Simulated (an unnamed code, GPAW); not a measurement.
**TiSe2 sheet: optical absorption**

Aim: how much light one layer of TiSe2 absorbs, and at which energies. The cell is first relaxed with the unnamed code.

Program: GPAW 26.7.0. Level of theory: DFT, LDA, plane-wave PAW (GPAW data sets), scalar-relativistic, RPA, optical limit. Results are calculated unless marked as measured.

This is a report of a sequence of runs, with most program output left out.

## 1. Set-up

The cell holds 3 atoms: 2 Se and 1 Ti. Its edges and angles: a = 3.536 Å, b = 3.536 Å, c = 29.929 Å, α = 90.0°, β = 90.0°, γ = 120.0°. It derives from TiSe2. One layer cut from layered TiSe2. Vacuum lies along c. The height across the vacuum is the one that the program set for its solve, not the one typed.

## 2. Relaxation

The structure was built or cut out here, so it is relaxed before any spectrum is computed.

This step: DFT, LDA, plane-wave PAW, default files, scalar-relativistic, relaxation (unnamed code).

File input.yaml:

```yaml
crystal:
  lattice:
    - [3.536, 0.0, 0.0]
    - [-1.768, 3.06226583, 0.0]
    - [0.0, 0.0, 19.0644416]
  atoms:
    - { symbol: Se, position: [0.0, 0.0, 0.58037061] }
    - { symbol: Se, position: [0.66666667, 0.33333333, 0.41962939] }
    - { symbol: Ti, position: [0.33333333, 0.66666667, 0.5] }
  periodic: [true, true, false]
kpoints:
  mp_grid: { grid: [7, 7, 1] }
scf:
  occupations: { method: fermi_dirac, width: 0.05 }
hamiltonian:
  xc: lda
output:
  forces: true
  stress: true
relax:
  f_tol: 0.02
  max_steps: 50
  cell: {}
```

On the command line:

```console
$ dft run input.yaml --threads 1 --pin off --max-ram 4096MiB --backend cpu --events-out ev --progress --plain --runs-dir out
```

Elapsed: 15 s, on 1 thread of Arm Neoverse V2, shared host; peak memory 0.46 GiB.

With the open boundary the program solves in a cell lengthened to 29.9 Å along the normal; volumes below are of that cell.

The steps of the relaxation:

| step | energy less that of the first step (eV) | largest force component (eV/Å) | volume (Å³) |
| --- | --- | --- | --- |
| 1 | 0.0000 | 0.3890 | 324.08 |
| 2 | -0.0567 | 0.1757 | 309.66 |
| 3 | -0.0586 | 0.1161 | 303.74 |
| 4 | -0.0610 | 0.0044 | 306.55 |
| 5* | -0.0603 | 0.0043 | 306.55 |

Relaxation steps marked * repeat the geometry before them on a plane-wave basis chosen anew for their cell, so energy and pressure can jump there.

The run keeps the 12 symmetry operations that it works with, so distortions that break them were not tested.

| cell as run | before | after | change |
| --- | --- | --- | --- |
| a (Å) | 3.536 | 3.439 | -2.7 % |
| b (Å) | 3.536 | 3.439 | -2.7 % |

Final coordinates:

```
Se Ti
1.0
     3.43909    0.00000    0.00000
    -1.71954    2.97834    0.00000
     0.00000    0.00000   29.92888
Se Ti
2 1
Direct
  0.00000 0.00000 0.36980
  0.66667 0.33333 0.26719
  0.33333 0.66667 0.31850
```

The relaxation ends with a largest force component of 0.0043 eV/Å.

## 3. Ground state

First the ground state: is it a metal or has it a gap?

This step: DFT, LDA, plane-wave PAW (GPAW data sets), scalar-relativistic, ground state (GPAW 26.7.0).

The cell differs from the one that the last finished run ended in (c 29.929 → 19.064 Å).

File gs.py:

```python
from ase import Atoms
from ase.dft.bandgap import bandgap
from gpaw import GPAW, PW, FermiDirac

atoms = Atoms(['Se', 'Se', 'Ti'],
              cell=[[3.43908570, 0.00000000, 0.00000000],
                    [-1.71954285, 2.97833559, 0.00000000],
                    [0.00000000, 0.00000000, 19.06444160]],
              scaled_positions=[[0.00000000, 0.00000000, 0.58053934],
                                [0.66666667, 0.33333333, 0.41946066],
                                [0.33333333, 0.66666667, 0.50000000]],
              pbc=[True, True, False])
atoms.calc = GPAW(mode=PW(500), xc='LDA', kpts={'size': (8, 8, 1), 'gamma': True},
                  occupations=FermiDirac(0.05), maxiter=150, txt='gs.txt')
print('energy (eV)', atoms.get_potential_energy())
print('Fermi level (eV)', atoms.calc.get_fermi_level())
print('valence electrons', atoms.calc.get_number_of_electrons())
print('gap (eV)', bandgap(atoms.calc, output=None)[0])
print('direct gap (eV)', bandgap(atoms.calc, direct=True, output=None)[0])
atoms.calc.write('gs.gpw')
```

On the command line:

```console
$ OMP_NUM_THREADS=1 python gs.py
```

Numbers from this step:

```
energy       : -19.02 eV
Fermi energy : -1.779 eV
electrons    : 24
```

There are states at the Fermi level within the smearing, so the occupations stay smeared and the carriers get a Drude term.

## 4. Bands for the response

At the fixed density, many empty bands are solved on the mesh of the response, since the spectrum sums over them.

This step: DFT, LDA, plane-wave PAW (GPAW data sets), scalar-relativistic, bands at fixed density (GPAW 26.7.0).

File nscf.py:

```python
from ase.dft.bandgap import bandgap
from gpaw import GPAW, FermiDirac

calc = GPAW('gs.gpw').fixed_density(kpts={'size': (24, 24, 1), 'gamma': True}, nbands=53, convergence={'bands': 47},
                                    occupations=FermiDirac(0.05), txt='nscf.txt')
print('gap (eV)', bandgap(calc, output=None)[0])
print('direct gap (eV)', bandgap(calc, direct=True, output=None)[0])
print('top band over the Fermi level (eV)', min(calc.get_eigenvalues(kpt=k)[46] for k in range(len(calc.get_ibz_k_points()))) - calc.get_fermi_level())
calc.write('full.gpw', mode='all')
```

On the command line:

```console
$ OMP_NUM_THREADS=1 python nscf.py
```

## 5. Dielectric function, RPA

Transitions between filled and empty bands, summed over the zone, give the optical response, so mesh, band count and broadening shape it.

The induced potential is part of this response.

This step: DFT, LDA, plane-wave PAW (GPAW data sets), scalar-relativistic, RPA, optical limit (GPAW 26.7.0).

File df.py:

```python
from gpaw.response.df import DielectricFunction

df = DielectricFunction('full.gpw', frequencies={'type': 'nonlinear', 'domega0': 0.03, 'omega2': 8},
                        ecut=30,
                        eta=0.2,
                        nbands=47,
                        truncation='2D',
                        rate=0.1,
                        txt='df.txt')
for direction in ['x', 'z']:
    df.get_polarizability(xc='RPA', direction=direction, filename=f'df_{direction}.csv')
```

On the command line:

```console
$ OMP_NUM_THREADS=1 python df.py
```

Numbers from this step:

```
strongest absorbance peak : 3.885 eV
peak absorbance           : 12.18 %
```

Some rows of df_x.csv (energy; Re and Im without local fields; Re and Im with them):

```text
0.000000, 455.936346, 0.000000, 455.335728, 0.000000
0.460735, -4.631123, 14.060200, -5.065152, 13.880377
0.943989, 5.501857, 16.458269, 5.388795, 15.930829
1.451455, -3.886585, 7.828176, -4.054760, 7.874512
1.984998, -0.295436, 3.522046, -0.519307, 3.477988
2.546682, 1.705509, 3.861161, 1.469444, 3.764195
3.138794, 2.027876, 3.433143, 1.767753, 3.291748
3.763875, 1.888954, 5.787905, 1.636489, 5.468506
4.424758, -0.332023, 4.399232, -0.348140, 4.133865
5.124608, -1.468399, 3.652948, -1.405727, 3.603066
5.866977, -1.482183, 2.113722, -1.578476, 2.113353
6.655862, -0.485977, 1.312709, -0.644666, 1.244093
7.495775, 0.436216, 1.361452, 0.195463, 1.245772
8.391833, 0.140842, 1.975049, -0.121704, 1.755850
9.349861, -0.092963, 2.283709, -0.286675, 1.832775
10.376517, -1.100898, 2.110681, -0.948705, 1.653727
11.479449, -1.076848, 1.424839, -0.821743, 1.071803
12.667487, -1.079609, 1.103709, -0.728562, 0.912342
13.950874, -0.986939, 0.864643, -0.601654, 0.728109
15.341572, -0.964778, 0.491403, -0.658598, 0.621031
16.853625, -0.775193, 0.282317, -0.514626, 0.461521
```

Absorbance of the free sheet, E ∥ x against photon energy; read off at these points:

photon energy (eV), absorbance of the free sheet, E ∥ x (%) and a bar from the least value:
```
     0.50        3.7 
     1.00        9.4 ####################
     1.14       10.2 #######################
     1.50        6.2 #########
     2.00        4.2 ##
     2.50        5.5 ######
     3.00        6.0 ########
     3.50        8.8 ##################
     3.89       12.2 ##############################
     4.00       11.9 #############################
     4.50       10.4 ########################
     4.89       11.2 ##########################
     5.00       11.0 ##########################
     5.50        8.7 ##################
     6.00        6.4 #########
     6.50        5.1 #####
     7.00        4.7 ####
     7.50        5.6 #######
     8.00        8.7 ##################
     8.50        8.7 ##################
     9.00        9.3 ####################
     9.50       10.0 ######################
     9.82       10.9 ##########################
    10.00       10.7 #########################
    10.50        9.3 ####################
    11.00        7.6 ##############
    11.50        7.2 ############
    12.00        6.4 ##########
    12.50        6.9 ###########
    13.00        6.3 #########
    13.50        5.9 ########
    14.00        6.1 ########
    14.31        6.5 ##########
    14.50        6.1 ########
    15.00        5.6 #######
    15.50        5.4 ######
    16.00        4.7 ###
    16.50        4.3 ##
    17.00        4.9 ####
```

Table of Im polarisability per area by photon energy; read off at these points:

| photon energy (eV) | E ∥ x (Å) | E ∥ z (Å) |
| --- | --- | --- |
| 0.50 | 12.2 | 4.8e-4 |
| 1.00 | 16.4 | 0.00112 |
| 1.50 | 6.95 | 0.00198 |
| 2.00 | 3.41 | 0.00426 |
| 2.50 | 3.68 | 0.0107 |
| 3.00 | 3.33 | 0.00761 |
| 3.50 | 4.32 | 0.00768 |
| 3.85 | 5.66 | 0.0103 |
| 4.00 | 5.31 | 0.0115 |
| 4.50 | 4.08 | 0.0124 |
| 5.00 | 3.91 | 0.0124 |
| 5.50 | 2.72 | 0.0157 |
| 6.00 | 1.79 | 0.0337 |
| 6.50 | 1.29 | 0.0686 |
| 7.00 | 1.12 | 0.0577 |
| 7.50 | 1.25 | 0.0925 |
| 8.00 | 1.89 | 0.0838 |
| 8.50 | 1.77 | 0.0911 |
| 9.00 | 1.80 | 0.0788 |
| 9.50 | 1.85 | 0.0762 |
| 10.00 | 1.89 | 0.115 |
| 10.50 | 1.54 | 0.144 |
| 11.00 | 1.18 | 0.147 |
| 11.50 | 1.07 | 0.190 |
| 12.00 | 0.899 | 0.225 |
| 12.50 | 0.939 | 0.230 |
| 13.00 | 0.814 | 0.216 |
| 13.50 | 0.724 | 0.188 |
| 14.00 | 0.732 | 0.174 |
| 14.50 | 0.705 | 0.179 |
| 15.00 | 0.619 | 0.222 |
| 15.50 | 0.582 | 0.256 |
| 16.00 | 0.482 | 0.305 |
| 16.50 | 0.431 | 0.383 |
| 17.00 | 0.476 | 0.432 |

The Re polarisability per area by photon energy:

| photon energy (eV) | E ∥ x (Å) | E ∥ z (Å) |
| --- | --- | --- |
| 1 | 3.87 | 0.389 |
| 2 | -0.430 | 0.395 |
| 3 | 1.49 | 0.397 |
| 4 | 0.132 | 0.410 |
| 5 | -1.13 | 0.426 |
| 6 | -1.48 | 0.471 |
| 7 | -0.380 | 0.457 |
| 8 | 0.201 | 0.445 |
| 9 | -0.177 | 0.455 |
| 10 | -0.716 | 0.527 |
| 11 | -0.929 | 0.524 |
| 12 | -0.756 | 0.507 |
| 13 | -0.733 | 0.454 |
| 14 | -0.598 | 0.501 |
| 15 | -0.629 | 0.599 |
| 16 | -0.649 | 0.639 |
| 17 | -0.518 | 0.623 |

The most distinct maxima of the absorbance of the free sheet, E ∥ x lie at 1.14, 3.89 and 9.82 eV, the highest at 3.89 eV. 

## 6. What came out

| Property | Result |
| --- | --- |
| strongest absorbance peak | 3.89 eV |
| peak absorbance | 12.2 % |

In words: At this level (LDA, RPA) the TiSe2 sheet is metallic or nearly so and absorbs 4.3 % of green light at normal incidence. In the base run the highest peak of the absorbance, the carriers’ rise at the lowest energies apart, is 12.2 % of normally incident light, at 3.89 eV (E ∥ x, up to 17 eV). The carriers' damping of 0.1 eV is typed, not computed; it shapes the response at the lowest energies. The run has no spin polarisation; magnetic order or correlation, untested here, could change the spectrum. The sum runs over mesh points, so small or evenly spaced maxima can still be ripples of the mesh. The curves end at 17 eV, about where the summed bands run out. GPAW gives the polarisability directly, with the Coulomb interaction cut off across the sheet. In this version of GPAW the matrix elements of the optical limit are incomplete, which can lower ε − 1 by up to a tenth where first-row anions or d states rule, and shift it by more in d metals. GPAW's carrier term has the form −ωp²/(ω + i·rate)², which damps like twice the rate and fails at low energy, so the curves leave the lowest energies out.

[Machine, clock and banner lines and Python warnings are left out of the logs.]

[Logs are printed without paths, hosts, clocks, repeated set-up lines and the standing remarks that a program may print on its own settings, such as how far it seeks lower states.]

[Hosts, paths, dates, database ids (printed as entryN), source tags and the programs' standing remarks are cut or masked in the printed files.]
